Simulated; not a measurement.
# SiO2 (P3_121): Li_i (void), q = +1, part 2 of 2

Aim: the structure, spin and electronic states of Li_i (void) in SiO2 (P3_121) with charge +1. The model is a cell of 72 host atoms with 1 Li put in.

Plane-wave PAW DFT, r2SCAN; relaxation and single points of a defect supercell at fixed charge in a uniform background.

So far: Starting point; Geometry, r2SCAN.

## 2. Geometry, r2SCAN (continued)

Level of this step: plane-wave PAW DFT, r2SCAN; relaxation of all atoms of a defect supercell at fixed charge in a uniform background; PAW set soft_1.

Step by step:

```
step  energy less that of the first step (eV)  largest force component (eV/Å)
   1                                   0.0000                          4.7540
   2                                  -2.2123                          3.1161
   3                                  -3.8191                          0.5365
   4                                  -3.9450                          0.2602
   5                                  -3.9939                          0.1306
   6                                  -4.0081                          0.1010
   7                                  -4.0194                          0.0492
   8                                  -4.0367                          0.1036
   9                                  -4.0604                          0.2437
  10                                  -4.0968                          0.1897
  11                                  -4.1377                          0.1354
  12                                  -4.1761                          0.1548
  13                                  -4.2101                          0.1531
  14                                  -4.2606                          0.1114
  15                                  -4.3037                          0.0996
  16                                  -4.3413                          0.0445
  17                                  -4.3445                          0.0235
  18                                  -4.3448                          0.0195
```

The atoms that moved most (Å, from the sites as typed, ahead of the random displacement, the mean shift of all atoms taken out):

```
atom      dx      dy      dz  length
Li73   0.899  -1.358  -0.884   1.853
 O13  -0.066   0.006   0.111   0.130
Si55  -0.077  -0.090   0.011   0.119
 Si1   0.035   0.101   0.012   0.107
 O18  -0.008   0.088  -0.041   0.097
  O5   0.044   0.058   0.062   0.096
 O72  -0.075   0.050   0.009   0.091
 O31  -0.062   0.024   0.061   0.090
```

The largest force component ends at 0.0195 eV/Å, within the tolerance of 0.02 eV/Å. The energy fell by 4.34 eV, counted from the randomly displaced start.

Neighbours of Li73 at the end:

```
atom  distance (Å)
 O59         1.951
 O72         1.952
  O7         1.975
 O13         1.976
Si55         2.551
 Si1         2.591
 Si3         2.932
Si11         2.935
 O24         2.988
```

## 3. Levels and charges at this geometry

The relaxed structure is kept and the sampling changed to a 2×2×2 shifted mesh. This run also reports how far each state near the gap is spread.

The sampling is now a 2×2×2 shifted mesh.

qp1.point/input.yaml

```yaml
crystal:
  checkpoint: "../qp1.relax.run"
  host: checkpoint
total_charge: 1
basis:
  ecutwfc: 500
  xc_grid: 2
hamiltonian:
  xc: r2scan
  pseudopotentials: { kind: paw, paw: { folder: soft_1 } }
kpoints:
  mp_grid: { grid: [2, 2, 2], shift: [0.5, 0.5, 0.5] }
scf:
  occupations: { method: fermi_dirac, width: 0.01 }
  max_iter: 100
output:
  forces: true
  eigenvalues: true
  charged_corrections:
    epsilon: [2.49, 2.49, 2.52]
    static_epsilon: [4.64, 4.64, 4.86]
    defect_position: [1.0, 0.173454, 0.083333]
  eigenstates: { localisation: true }
  populations: true
  band_densities: [{ bands: [v1, v1] }, { bands: [c1, c1] }]
  write_density: true
  write_potential: true
  volumetric_format: npy
checkpoint:
  read: "../qp1.relax.run"
  write: "../qp1.point.run"
  compress: false
  write_wavefunctions: false
  write_every: 100000
```

On the command line:

```
dft run input.yaml --threads 4 --pin off --max-ram 7536MiB --backend cpu --events-out ev --progress --plain --runs-dir out
```

Numbers of over 12 decimals in the logs are rounded to 6 here.

The log of the run:

```text
[...]
crystal.checkpoint: the structure is that of <dir>, a `relax` run, at its step 18: its result, under r2scan at a charge of 1 e; 73 atoms read, 0 with a starting moment; crystal.structure_sha256 for this input is
[...]
Crystal: 73 atoms, lattice volume = 908.797 Å³
Basis set: ecut = 500 eV, 23025 PW (Γ), exchange–correlation on 144×144×160 points (8 copies of the dense FFT grid, shifted against one another)
Bands: 266, of which v1, the nominal top of the filled ones, is band 193 counted from 1 (192 counted from 0)
Symmetry: 1 space group operations
[...]
k-points: 4 of 8 (time reversal used)
[...]
Stability of the state it starts from, as read at its close in the unpolarized treatment: not read negative (Ritz values of 1 − χ₀K, real part plus size of imaginary part, from 0.96 to 1.2, by its mixing steps under no symmetry)
[...]
SCF iter   4: F=-42934.897403 eV  HF=-42934.897403 eV  |F-HF|=8.34e-9  |Δ(HF+E_count)|=   7.91e-8  Δρ=1.73e-6  dr2=2.59e-8  dr2_τ=1.08e-9  ethr=2.59e-11  ⟨swp⟩=11.8  Hψ=8217  notcnv=0
SCF 1 converged in 4 iterations: F = -42934.897403 eV  dr2 = 2.59e-8
[...]
SCF converged after 4 iterations
Free energy (F): -42934.897403 eV
[...]
Internal energy: -42934.897403 eV  (E = F + TS)
E sigma→0 (E₀):  -42934.897403 eV
Fermi energy:    5.580261 eV
[...]
--- Forces (eV/Å), atoms counted from 1 ---
  atom   1  Si     0.00191851     0.00756449    -0.00412118
  atom   2  Si    -0.00010185     0.00519223     0.01523692
  [... 3 atoms left out ...]
  atom   6  O     -0.00241652     0.00811938    -0.00558261
  atom   7  O     -0.00324918    -0.00324395    -0.00472053
  [... 5 atoms left out ...]
  atom  13  O     -0.00178855    -0.00473699     0.00479577
  [... 25 atoms left out ...]
  atom  39  Si     0.00177503     0.00417040     0.01845687
  [... 3 atoms left out ...]
  atom  43  O     -0.00146541     0.00041987    -0.00498300
  atom  44  O     -0.00166907    -0.00816098    -0.01174820
  [... 9 atoms left out ...]
  atom  54  O     -0.00592078    -0.00002245     0.00595845
  [... 4 atoms left out ...]
  atom  59  O     -0.00129939    -0.00751832    -0.00199023
  [... 13 atoms left out ...]
  atom  73  Li     0.00115812    -0.00056109    -0.00197146
  max |Σ_I F_I| component: 2.22e-3 eV/Å
[...]
F Makov-Payne    = n/a  (the rows are of the electrons' constant alone; dft place-levels tells what screens the charge)
[...]
--- Band table (eV) ---
[...]
[... further k-points left out ...]
--- Löwdin populations: 73 sites ---
  site symbol       q [e]
     0     Si      2.2187
     1     Si      2.1963
  [... 3 atoms left out ...]
     5      O      6.7887
     6      O      6.8309
  [... 5 atoms left out ...]
    12      O      6.8309
  [... 25 atoms left out ...]
    38     Si      2.1995
  [... 3 atoms left out ...]
    42      O      6.7848
    43      O      6.7874
  [... 9 atoms left out ...]
    53      O      6.7868
  [... 4 atoms left out ...]
    58      O      6.8361
  [... 13 atoms left out ...]
    72     Li      2.1456
  spilling = 0.013483 (of n_electrons = 386.000000)
--- Band densities, each state counted as filled ---
  window                                       electrons  max residual (eV)  cut levels
  bands: [v1, v1]                               2.000000             3.3e-9           0
  bands: [c1, c1]                               2.000000             6.4e-5           0
```

Run time: 44 s. Hardware: 4 threads of Intel Xeon 6975P-C (Granite Rapids), shared host; peak memory 5.4 GiB.

The column dr2 measures how far the density is from self-consistency, as an energy; F and HF (Harris–Foulkes) agree once it is small.

Under r2SCAN at a 2×2×2 shifted mesh the largest force component on this structure is 0.02 eV/Å.

States next to the filling edge at the first k-point, on the run's own zero (eigenstates.tsv). The participation number counts the atoms that a state is spread over, of 73; bands count from 0.

```
spin  band  energy (eV)  occupation  participation  largest share on  share
both   187        1.962        2.00           42.4               O41   0.04
both   188        1.987        2.00           41.5               O27   0.05
both   189        2.053        2.00           28.0               O68   0.08
both   190        2.065        2.00           33.8               O22   0.06
both   191        2.080        2.00           32.0                O4   0.06
both   192        2.097        2.00           31.1                O4   0.06
both   193        9.472        0.00           65.7                O7   0.02
both   194       10.138        0.00           51.5               O67   0.04
both   195       10.223        0.00           56.3               O31   0.04
both   196       10.409        0.00           65.3               O32   0.03
both   197       10.920        0.00           56.8               O70   0.03
```

Under r2SCAN at the first k-point of a 2×2×2 shifted mesh, the highest filled state is spread over 31 of 73 atoms, and the lowest empty one, 7.37 eV above it, is spread over 66 of 73 atoms.

Valence electrons by atom (Löwdin), nearest atoms first, with the excess over far atoms of the same element, which can also hold differences between inequivalent host sites (the log counts sites from 0):

```
atom  distance from the centre (Å)  electrons  excess
Li73                          1.86      2.146       -
  O6                          2.24      6.789   0.002
 O13                          2.26      6.831   0.044
  O7                          2.27      6.831   0.044
 O59                          2.27      6.836   0.049
 O54                          2.31      6.787   0.000
 O44                          2.38      6.787   0.001
Si39                          2.49      2.200   0.007
```

Smooth density of the highest filled band in the bc plane at fractional x = 0.000, through the centre, with atoms of Si and Li within 0.45 Å of it.

Ten steps, logarithmic in the rise over the least value, from '_' (0.00 × 1e-2 Å⁻³) to '@' (1.51 × 1e-2 Å⁻³), each cell a mean:
```
____________..--++####++--..____..::::..__..--==--::..__
______________::==**##++--..__..::--==--..__..::::..____
______________....--==--..____..::------..______..______
____......______......____________......________________
__::------::..____......______..::----::........::::..__
..::--====::__..::----::..____..------::..::--++**++--..
__..::----....--++**++--..____..::::::....--++%%%%**--..
____......__..--++++==::__________..____..--++****==::__
........______..::--::..__________________..::----::....
::::....______........________________________________..
......______..::----::..________________..::--==--......
____........--++****==::______________..--++####**==::__
..::--====::==**%%%%**--::..__..::::::..--##@@@@%%##==::
::==++****==::++******++--....::--==++--::++##%%@@%%++--
::==**##**++....::++**++--....::--++++==..::::++##**==::
..::======--....::----::________..::--::....::------..__
____..............::----..______..::--::......::--::..__
____..::::....::--##%%##==::..::--====--....::++##**==..
____......__..--**@@@@%%++::....::----::..--==**%%**==::
____________..--**%%%%**==::____........::==++++++++--..
______________::--==++--::______________..::----::::..__
________________........____......______________________
________________..::::..____....________________________
______________::--++++--..________________..::::::..____
```
Columns run along b (9.8 Å), rows up along c (10.8 Å). Atoms in or near the plane, at fractional coordinates: Si at (0.23, 0.33), Si at (0.24, 0.83), Si at (0.74, 0.33), Si at (0.73, 0.83), Li at (0.01, 0.00).

Smooth density of the lowest empty band in the bc plane at fractional x = 0.000, through the centre, with atoms of Si and Li within 0.45 Å of it.

Ten steps, logarithmic in the rise over the least value, from '_' (0.20 × 1e-3 Å⁻³) to '@' (6.74 × 1e-3 Å⁻³), each cell a mean:
```
##++##%%%%%%##++..++--::++********########++__--::==++++
########%%%%%%++--**==::++************####**::==--==**##
%%%%####%%%%%%**======++****##******####%%##**++++**##%%
%%%%####%%%%##########**######******########%%%%####%%%%
########%%%%##************####****####%%##******++**####
####****##%%##++::==__--++**##****####%%##++--++----**##
####**######**--==**--::++********########====**==__++**
****########**==....::==********##########++::....==++**
******########**++++++************########****++++******
******##########******************############**********
******########********************##########************
********####**++--::--++++**********####**++--::--==++**
**********##**::::==::::==++**************--..++--..==++
**********##**----**--..==++****++****##**--::**==__==++
****++**######++--::::==++******++****##**++----::--++**
********####****##**************++**####****####********
********####********++**********++****##****##**********
####****####**==----..==++************####**----..--++**
############**::++**::::++************##**====**==..++##
%%%%%%%%%%%%##==..::__==++********######**==..--..==**##
%%%%@@@@@@@@%%##**++++**********####%%%%####**++**##%%%%
%%%%@@@@@@@@@@%%##########******####%%%%%%%%%%##%%%%%%%%
**##@@@@@@@@@@%%####**####******####%%%%%%%%####%%%%%%**
@@**%%@@@@@@%%##++--==++******######%%%%%%##**++++****##
```
Columns run along b (9.8 Å), rows up along c (10.8 Å). Atoms in or near the plane, at fractional coordinates: Si at (0.23, 0.33), Si at (0.24, 0.83), Si at (0.74, 0.33), Si at (0.73, 0.83), Li at (0.01, 0.00).

Electrostatic potential energy in the bc plane at fractional x = 0.000, through the centre, with atoms of Si and Li within 0.45 Å of it. With pseudopotentials it is smooth inside the atoms' cores, unlike the true potential.

Ten even steps from '_' (-29 eV) to '@' (11 eV), each cell a mean:
```
..--##%%%%@@%%%%%%**##@@@@@@@@@@@@@@@@@@%%%%%%####%%##--
####%%%%%%##******==**@@@@@@@@@@@@@@%%##******++##%%%%##
@@@@%%%%**::____::**%%@@@@@@@@@@@@%%**::____--**%%@@@@@@
@@@@@@%%==__--==__==%%@@@@@@@@@@@@%%==__==--__++%%@@@@@@
@@@@@@%%++__....__++%%@@@@@@@@@@@@%%++__....__**%%@@@@@@
@@@@@@@@##++----==++%%@@@@@@@@@@@@@@##++----====##@@@@@@
@@@@@@@@@@%%%%##**==**@@@@@@@@@@@@@@@@%%%%%%**--**@@@@@@
@@@@@@@@@@@@@@@@@@%%@@@@@@@@@@@@@@@@@@@@@@@@@@%%@@@@@@@@
@@@@@@@@@@@@@@@@@@@@@@@@@@@@@@@@@@@@@@@@@@@@@@@@@@@@@@@@
@@@@@@@@@@@@@@@@@@@@@@@@@@@@@@@@@@@@@@@@@@@@@@@@@@@@@@@@
@@@@@@@@@@@@@@@@@@@@@@@@@@@@@@@@@@@@@@@@@@@@@@@@@@@@@@@@
@@@@@@@@@@@@@@@@@@@@@@@@@@@@@@@@@@@@@@@@@@@@@@@@@@@@@@@@
@@@@@@@@@@@@@@%%##**%%@@@@@@@@@@@@@@@@@@@@@@%%++##@@@@@@
@@@@@@@@%%##****++--##@@@@@@@@@@@@@@%%##****++--**@@@@@@
@@@@@@%%**::____--**%%@@@@@@@@@@@@%%##::____::**%%@@@@@@
@@@@@@%%--__==--__**%%@@@@@@@@@@@@%%==__----__++%%@@@@@@
@@@@@@%%==__......**%%@@@@@@@@@@@@%%++__....__++%%@@@@@@
@@@@@@%%##==::--++**%%@@@@@@@@@@@@@@##++::--++++##@@@@@@
@@@@@@@@@@%%%%%%**==##@@@@@@@@@@@@@@@@%%%%%%**--**@@@@@@
@@@@@@@@@@@@@@@@%%%%@@@@@@@@@@@@@@@@@@@@@@@@%%##%%@@@@@@
@@@@@@@@@@@@@@@@@@@@@@@@@@@@@@@@@@@@@@@@@@@@@@@@@@@@@@@@
%%%%%%@@@@@@@@@@@@@@@@@@@@@@@@@@@@@@@@@@@@@@@@@@@@@@%%%%
==++##%%@@@@@@@@@@@@@@@@@@@@@@@@@@@@@@@@@@@@@@@@@@%%##++
__..**%%@@@@@@@@@@@@@@@@@@@@@@@@@@@@@@@@@@@@@@@@@@%%**..
```
Columns run along b (9.8 Å; values clipped at the 3rd and 97th percentile), rows up along c (10.8 Å). Atoms in or near the plane, at fractional coordinates: Si at (0.23, 0.33), Si at (0.24, 0.83), Si at (0.74, 0.33), Si at (0.73, 0.83), Li at (0.01, 0.00).

From the caveats of place-levels on the r2SCAN run of this state at a 2×2×2 shifted mesh, each cut to its opening words:

- charge +1: it parts from the run at its places by a charge that spreads by about 3.4 Å along one vector (1.5 Å or more is wide), by its potential at epsilon [2.49, 2.49, [...]
- charge +1: its displacements don't fall off away from the defect: farther atoms stand 0.049 Å off the host's places

## 4. What came out

```yaml
charge: +1
total_moment: none, the run has no spin polarisation
energy_gained_in_the_first_finished_relaxation_of_this_state_as_set_up: 4.34 eV, from the start as set up
largest_displacement_from_the_places_given_at_the_start: 1.85 Å
neighbours_of_li73: O 1.95, O 1.95, O 1.97, O 1.98, Si 2.55, Si 2.59 Å
highest_filled_state_at_the_first_k_point: spread over 31 of 73 atoms
lowest_empty_state_at_the_first_k_point: 7.37 eV above it, spread over 66 of 73 atoms
```

In words: At charge +1 the cell relaxes by 4.34 eV from its start (a figure that depends in part on that start) in its first finished relaxation; after the last one (r2SCAN) atoms stand up to 1.85 Å from the places given at the start; at the first k-point the highest filled state is spread over 31 of 73 atoms and the lowest empty one lies 7.37 eV above it. place-levels (r2SCAN) holds charge +1 at 0 μB, and puts (+1/0) at 6.65 eV (with band filling) above the valence top, with a gap of 6.60 eV. The energy fell by 4.345 eV from the randomly displaced start; against the sites as typed, Li73 ends farthest off, by 1.85 Å, once the mean shift is taken out. Li73 ends 1.86 Å from where it was put, so the defect's name tells the start alone. Against a neutral run at the same places, place-levels reads the difference in charge as wide (3.43 Å where it is widest against the cell, wide from 1.48 Å); the carrier so read can be that of either run. Keep in mind: r2SCAN makes the gap too small and tends to spread out bound carriers.

[Logs are printed without paths, hosts, clocks, repeated set-up lines and the standing remarks that a program may print on its own settings, such as how far it seeks lower states.]

[Hosts, paths, dates, database ids (printed as entryN), source tags and the programs' standing remarks are cut or masked in the printed files.]

[A defect's name tells the site on which it was built; relaxed atoms can leave that site.]

[For some hosts the program warned that the k-mesh of the response run may be too coarse for force constants and the static dielectric constant; such warnings are not shown here.]
